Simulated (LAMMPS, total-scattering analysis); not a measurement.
**75P2O5-25SnO2 (mol %) at several temperatures, unlabelled**

75P2O5-25SnO2 (mol %) (P 25.0, Sn 4.2, O 70.8 atom %) was run from a melt by classical molecular dynamics (LAMMPS) with the Morse and Coulomb pair potential with partial charges (Pedone, Malavasi, Menziani, Cormack and Segre, J. Phys. Chem. B 110, 11780 (2006)), 600 atoms, and sampled at 300, 1200 and 2000 K. S(Q) is the Faber–Ziman total, Σ ci cj fi fj (Sij − 1)/⟨f⟩² + 1. Below 4 Å⁻¹ the partials are summed on the cell's own reciprocal vectors (from 0.31 Å⁻¹) and folded with a Gaussian of σ = 0.07 Å⁻¹; above it they are transforms of g(r) out to 10.1 Å, tapered over the last 40 %. X-rays take neutral-atom form factors, neutrons coherent lengths (P 5.13, Sn 6.2239, O 5.8037 fm). G(r) = 4πrρ₀[g(r) − 1] carries the resolution of a Lorch-windowed transform up to 25 Å⁻¹. The patterns are simulated, not measured. The potential has fixed partial charges and no three-body term, so angles and changes of cation coordination with composition are its weak points, and some glasses come out too dense.

X-ray S(Q):

```csv
Q (Å⁻¹),A,B,C
1.00,0.01,0.01,0.00
1.25,0.53,0.47,0.45
1.50,1.22,1.21,1.14
1.75,1.68,1.67,1.74
2.00,1.14,1.17,1.20
2.25,0.72,0.71,0.70
2.50,0.50,0.47,0.46
2.75,0.39,0.33,0.31
3.00,0.53,0.53,0.51
3.25,0.80,0.78,0.76
3.50,1.02,0.85,0.95
3.75,1.20,1.13,1.27
4.00,1.14,1.29,1.25
4.25,1.10,1.12,1.14
4.50,1.10,1.04,1.05
4.75,1.06,1.04,1.03
5.00,1.03,1.02,1.01
5.25,1.07,1.05,1.02
5.50,1.12,1.12,1.09
5.75,1.11,1.13,1.14
6.00,1.06,1.08,1.13
6.25,1.00,1.01,1.04
6.50,0.94,0.94,0.92
6.75,0.90,0.88,0.86
7.00,0.89,0.87,0.86
7.25,0.89,0.90,0.90
7.50,0.91,0.94,0.96
7.75,0.95,0.96,0.96
8.00,0.98,0.96,0.93
```

Maxima of the X-ray G(r), r in Å (Å⁻²): A: 1.54 (2.3), 2.05 (0.1), 3.57 (0.6), 8.56 (0.2); B: 1.55 (2.5), 2.06 (0.4), 3.55 (1.1), 4.18 (0.5), 7.05 (0.1), 8.39 (0.4); C: 1.54 (2.8), 2.06 (0.9), 2.46 (-0.5), 3.52 (1.7), 4.11 (0.6), 5.30 (0.3).

**Question.** Match A to C with the temperatures and say which state each is in.

The highest of the first maxima of G(r) sinks as thermal motion grows: C 2.77, B 2.51, A 2.31. The oscillations beyond 6 Å have r.m.s. C 0.20, B 0.16, A 0.14 Å⁻².

| pattern | T (K) | state | density (g/cm³) | largest m.s.d. (Å²) | Q6 |
| --- | --- | --- | --- | --- | --- |
| C | 300 | rigid | 2.985 | 0.05 | 0.04 |
| B | 1200 | rigid | 2.933 | 0.26 | 0.03 |
| A | 2000 | viscous | 2.858 | 1.70 | 0.03 |

Q6 is the global bond-order parameter: in a liquid or glass it falls as one over the root of the number of bonds (a few hundredths in 600 atoms, up to 0.15 in 64), and in a crystal it lies between about 0.1 and 0.65 by structure.

Measured cost of a run of the study that this comes from (LAMMPS, dynamics of 40604 steps in all, SnP6O17, 600 atoms): 2.1 min on 1 thread of Intel Xeon 6975P-C (Granite Rapids), shared host.

[Logs are printed without paths, hosts, clocks, repeated set-up lines and the standing remarks that a program may print on its own settings, such as how far it seeks lower states.]
